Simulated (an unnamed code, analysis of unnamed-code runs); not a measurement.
# Preparing SrMgF4 (Cmc2_1) as a host crystal, part 2 of 2

Aim: the runs on the perfect crystal SrMgF4 (Cmc2_1) that a defect calculation needs first.

unnamed code; plane-wave PAW DFT, PBEsol; single point of the host's primitive cell on a dense mesh (the session's first sound run).

So far: The starting structure; Primitive cell on a dense mesh; Self-consistent run; Defect free supercell relaxed from its symmetric sites.

### Step 5. Defect free supercell relaxed from displaced atoms

This step: plane-wave PAW DFT, PBEsol; relaxation of the defect-free supercell from random displacements, a test of the host's stability (unnamed code).

File pristine.rattled/input.yaml:

```yaml
crystal:
  lattice:
    - [7.8590821163, 0.0, 0.0]
    - [0.0, 0.0, -5.6054436945]
    - [-1.9647705291, 7.240989046, 0.0]
  atoms:
    - { symbol: Sr, position: [0.3298903996, 0.9607177415, 0.3195615986] }
    - { symbol: Sr, position: [0.1701096004, 0.4607177415, 0.6804384014] }
    - { symbol: Mg, position: [0.0419932118, 0.4050746912, 0.1679728471] }
    - { symbol: Mg, position: [0.4580067882, 0.9050746912, 0.8320271529] }
    - { symbol: F, position: [0.0806917875, 0.691831792, 0.32276715] }
    - { symbol: F, position: [0.4193082125, 0.191831792, 0.67723285] }
    - { symbol: F, position: [0.4823765501, 0.5663568808, 0.9295062003] }
    - { symbol: F, position: [0.0176234499, 0.0663568808, 0.0704937997] }
    - { symbol: F, position: [0.101067264, 0.2127722178, 0.4042690559] }
    - { symbol: F, position: [0.398932736, 0.7127722178, 0.5957309441] }
    - { symbol: F, position: [0.2929141262, 0.3802656768, 0.1716565046] }
    - { symbol: F, position: [0.2070858738, 0.8802656768, 0.8283434954] }
    - { symbol: Sr, position: [0.8298903996, 0.9607177415, 0.3195615986] }
    - { symbol: Sr, position: [0.6701096004, 0.4607177415, 0.6804384014] }
    - { symbol: Mg, position: [0.5419932118, 0.4050746912, 0.1679728471] }
    - { symbol: Mg, position: [0.9580067882, 0.9050746912, 0.8320271529] }
    - { symbol: F, position: [0.5806917875, 0.691831792, 0.32276715] }
    - { symbol: F, position: [0.9193082125, 0.191831792, 0.67723285] }
    - { symbol: F, position: [0.9823765501, 0.5663568808, 0.9295062003] }
    - { symbol: F, position: [0.5176234499, 0.0663568808, 0.0704937997] }
    - { symbol: F, position: [0.601067264, 0.2127722178, 0.4042690559] }
    - { symbol: F, position: [0.898932736, 0.7127722178, 0.5957309441] }
    - { symbol: F, position: [0.7929141262, 0.3802656768, 0.1716565046] }
    - { symbol: F, position: [0.7070858738, 0.8802656768, 0.8283434954] }
basis:
  ecutwfc: 420
  xc_grid: 2
hamiltonian:
  xc: pbesol
kpoints:
  mp_grid: { grid: [1, 1, 1] }
scf:
  occupations: { method: fermi_dirac, width: 0.01 }
  max_iter: 80
output:
  forces: true
relax:
  f_tol: 0.01
  max_steps: 120
  random_displacement: { amplitude: 0.08, seed: 57 }
checkpoint:
  write: "../pristine.rattled.run"
  compress: false
  write_wavefunctions: false
  write_every: 100000
```

Launch:

```bash
$ dft run input.yaml --threads 4 --pin off --max-ram 7536MiB --backend cpu --events-out ev --progress --plain --runs-dir out
```

Numbers of over 12 decimals in the logs are rounded to 6 here.

Log:

```text
[...]
Crystal: 24 atoms, lattice volume = 318.992 Å³
Basis set: ecut = 420 eV, 6245 PW (Γ), exchange–correlation on 108×80×108 points (8 copies of the dense FFT grid, shifted against one another)
Bands: 120, of which v1, the nominal top of the filled ones, is band 96 counted from 1 (95 counted from 0)
Symmetry: 1 space group operations
k-points: 1
[...]
SCF iter   1: F=—  HF=-34467.638325 eV  |F-HF|=—  |Δ(HF+E_count)|=         —  Δρ=1.25e-2  dr2=2.87e-1  ethr=1.77e-3  ⟨swp⟩=8.0  Hψ=596  notcnv=0  defer=2
[...]
SCF iter   6: F=-34467.559943 eV  HF=-34467.559942 eV  |F-HF|=9.80e-7  |Δ(HF+E_count)|=   4.33e-6  Δρ=2.90e-5  dr2=1.61e-6  ethr=1.30e-9  ⟨swp⟩=5.0  Hψ=453  notcnv=0
SCF 1 converged in 6 iterations: F = -34467.559943 eV  dr2 = 1.61e-6
[...]
relax step   1: F+E_penalty+E_count = -34467.55994339 eV  Δ(F+E_penalty+E_count) = +0.000e0 eV  max|allowed force component| = 1.583e0 eV/Å  Δτ_max = 0.0000 Å  (6 SCF iters, dr2 threshold 2.50e-6 eV, accepted)
[...]
relax step   2: F+E_penalty+E_count = -34467.90174483 eV  Δ(F+E_penalty+E_count) = -3.418e-1 eV  max|allowed force component| = 1.145e0 eV/Å  Δτ_max = 0.1527 Å  (7 SCF iters, dr2 threshold 1.00e-4 eV, accepted)
relax step   3: F+E_penalty+E_count = -34468.23472677 eV  Δ(F+E_penalty+E_count) = -3.330e-1 eV  max|allowed force component| = 9.425e-2 eV/Å  Δτ_max = 0.0993 Å  (6 SCF iters, dr2 threshold 8.19e-5 eV, accepted)
relax step   4: F+E_penalty+E_count = -34468.24506470 eV  Δ(F+E_penalty+E_count) = -1.034e-2 eV  max|allowed force component| = 1.381e-2 eV/Å  Δτ_max = 0.0283 Å  (6 SCF iters, dr2 threshold 5.55e-7 eV, accepted)
SCF iter   1: F=—  HF=-34468.245299 eV  |F-HF|=—  |Δ(HF+E_count)|=         —  Δρ=4.65e-4  dr2=3.92e-4  ethr=1.64e-6  ⟨swp⟩=4.0  Hψ=238  notcnv=0  defer=18
[...]
SCF iter   5: F=-34468.245202 eV  HF=-34468.245202 eV  |F-HF|=2.43e-8  |Δ(HF+E_count)|=   1.14e-7  Δρ=3.97e-6  dr2=4.13e-8  ethr=5.21e-11  ⟨swp⟩=3.0  Hψ=477  notcnv=0
SCF 5 converged in 5 iterations: F = -34468.245202 eV  dr2 = 4.13e-8
relax step   5: F+E_penalty+E_count = -34468.24520195 eV  Δ(F+E_penalty+E_count) = -1.372e-4 eV  max|allowed force component| = 6.557e-3 eV/Å  Δτ_max = 0.0061 Å  (5 SCF iters, accepted)
SCF converged after 5 iterations
Free energy (F): -34468.245202 eV
[...]
Internal energy: -34468.245202 eV  (E = F + TS)
E sigma→0 (E₀):  -34468.245202 eV
Fermi energy:    6.407305 eV
[...]
--- Forces (eV/Å), atoms counted from 1 ---
  atom   1  Sr    -0.00187734     0.00078563     0.00128843
  atom   2  Sr     0.00197288    -0.00170707     0.00191731
  atom   3  Mg     0.00132257     0.00015021    -0.00238646
  atom   4  Mg    -0.00042029    -0.00372547    -0.00250927
  atom   5  F      0.00204256    -0.00132099    -0.00289717
  atom   6  F     -0.00355037     0.00217040    -0.00168340
  atom   7  F      0.00103823     0.00016367     0.00078387
  atom   8  F     -0.00037279     0.00080621    -0.00063325
  atom   9  F      0.00554977     0.00083591     0.00101856
  atom  10  F     -0.00655926     0.00138887    -0.00096446
  atom  11  F     -0.00063323     0.00194659     0.00222438
  atom  12  F      0.00083962    -0.00094095     0.00200676
  atom  13  Sr    -0.00191357    -0.00169636     0.00424868
  atom  14  Sr     0.00402212    -0.00014504     0.00224059
  atom  15  Mg    -0.00027643     0.00217878    -0.00215209
  atom  16  Mg    -0.00077702    -0.00200561    -0.00195619
  atom  17  F      0.00056669    -0.00230331    -0.00297003
  atom  18  F      0.00001342     0.00351363    -0.00093284
  atom  19  F      0.00100685     0.00076047    -0.00052029
  atom  20  F     -0.00032169    -0.00089657    -0.00026664
  atom  21  F      0.00073957    -0.00206924     0.00056939
  atom  22  F     -0.00239525     0.00066678    -0.00052601
  atom  23  F     -0.00084897     0.00059256     0.00069919
  atom  24  F      0.00077390     0.00100178     0.00320405
  max |Σ_I F_I| component: 1.97e-4 eV/Å
--- Relaxed structure (5 steps of the walk, 5 accepted, 0 SCFs on fresh bases) ---
  F+E_penalty+E_count = -34468.24520195 eV   max|allowed force component| = 6.557e-3 eV/Å
  atoms:
    - { symbol: Sr, position: [0.330971, 0.958658, 0.319897] }
    - { symbol: Sr, position: [0.171740, 0.458690, 0.682046] }
    - { symbol: Mg, position: [0.042326, 0.399758, 0.165185] }
    - { symbol: Mg, position: [0.460364, 0.899765, 0.836800] }
    - { symbol: F, position: [0.079634, 0.687817, 0.314766] }
    - { symbol: F, position: [0.423007, 0.187800, 0.687182] }
    - { symbol: F, position: [0.482765, 0.558538, 0.924825] }
    - { symbol: F, position: [0.020055, 0.058483, 0.077092] }
    - { symbol: F, position: [0.103716, 0.214289, 0.408340] }
    - { symbol: F, position: [0.399074, 0.714165, 0.593543] }
    - { symbol: F, position: [0.291856, 0.372325, 0.163279] }
    - { symbol: F, position: [0.210797, 0.872121, 0.838526] }
    - { symbol: Sr, position: [0.831129, 0.959044, 0.320474] }
    - { symbol: Sr, position: [0.671586, 0.458878, 0.681723] }
    - { symbol: Mg, position: [0.542404, 0.399733, 0.165209] }
    - { symbol: Mg, position: [0.960289, 0.899722, 0.836723] }
    - { symbol: F, position: [0.579841, 0.687611, 0.315092] }
    - { symbol: F, position: [0.922903, 0.187549, 0.686690] }
    - { symbol: F, position: [0.982345, 0.558304, 0.924680] }
    - { symbol: F, position: [0.520134, 0.058336, 0.077281] }
    - { symbol: F, position: [0.603423, 0.214139, 0.408392] }
    - { symbol: F, position: [0.899266, 0.713987, 0.593618] }
    - { symbol: F, position: [0.791967, 0.372019, 0.163816] }
    - { symbol: F, position: [0.710689, 0.872427, 0.838016] }
```

Wall time 4.9 s (4 threads of Intel Xeon Platinum 8259CL at 2.50GHz (Skylake/Cascade Lake), shared host); peak memory 0.58 GiB.

Relaxation path:

```
step  energy less that of the first step (eV)  largest force component (eV/Å)
   1                                   0.0000                          1.5830
   2                                  -0.3418                          1.1450
   3                                  -0.6748                          0.0942
   4                                  -0.6851                          0.0138
   5                                  -0.6853                          0.0066
```

The atoms that moved most (Å, from the sites as typed, ahead of the random displacement, the mean shift of all atoms taken out):

```
atom      dx      dy      dz  length
 F11  -0.001  -0.068   0.020   0.071
 F12   0.000   0.067   0.021   0.070
 F23  -0.001  -0.064   0.022   0.067
 F24   0.001   0.063   0.020   0.066
  F6   0.001   0.065  -0.002   0.065
  F5  -0.001  -0.065  -0.002   0.065
 F17   0.000  -0.063  -0.001   0.063
 F18   0.001   0.061   0.000   0.061
```

Final coordinates:

```xyz
24
Lattice="7.8591 0.0000 0.0000 0.0000 0.0000 -5.6054 -1.9648 7.2410 0.0000" Properties=species:S:1:pos:R:3 pbc="T T T"
Sr    1.9726    2.3164   -5.3737
Sr    0.0097    4.9387   -2.5712
Mg    0.0081    1.1961   -2.2408
Mg    1.9739    6.0593   -5.0436
F     0.0074    2.2792   -3.8555
F     1.9743    4.9759   -1.0527
F     1.9770    6.6966   -3.1309
F     0.0061    0.5582   -0.3278
F     0.0128    2.9568   -1.2012
F     1.9702    4.2978   -4.0032
F     1.9729    1.1823   -2.0870
F     0.0092    6.0718   -4.8886
Sr    5.9022    2.3205   -5.3759
Sr    3.9386    4.9363   -2.5722
Mg    3.9382    1.1963   -2.2407
Mg    5.9030    6.0587   -5.0433
F     3.9379    2.2816   -3.8544
F     5.9040    4.9723   -1.0513
F     5.9035    6.6956   -3.1295
F     3.9359    0.5596   -0.3270
F     3.9400    2.9572   -1.2003
F     5.9011    4.2984   -4.0022
F     5.9023    1.1862   -2.0853
F     3.9389    6.0681   -4.8903
```

The relaxation ends 29 meV an atom lower than the displaced start, with a largest force component of 0.0066 eV/Å.

### Step 6. Summary of results

```yaml
supercell_relaxed_in_its_symmetry_less_the_displaced_and_relaxed_one: 0.000 eV
energy_an_atom_at_the_zone_centre_alone_less_that_on_the_dense_mesh: 0.021 eV
```

Step 4: First to last step the energy falls by 0.048 eV; the largest move, 0.07 Å, is that of F11 and 3 other atoms alike. Step 5: The energy fell by 0.685 eV from the randomly displaced start; against the sites as typed, F11 ends farthest off, by 0.07 Å, once the mean shift is taken out. The displaced cell ends within 0.01 eV of the symmetric one relaxed in its symmetry, so no lower structure shows in this supercell. All at zero temperature.

[Logs are printed without paths, hosts, clocks, repeated set-up lines and the standing remarks that a program may print on its own settings, such as how far it seeks lower states.]

[Hosts, paths, dates, database ids (printed as entryN), source tags and the programs' standing remarks are cut or masked in the printed files.]

[Runs of the host that timed out are not shown.]

[For some hosts the program warned that the k-mesh of the response run may be too coarse for force constants and the static dielectric constant; such warnings are not always shown.]
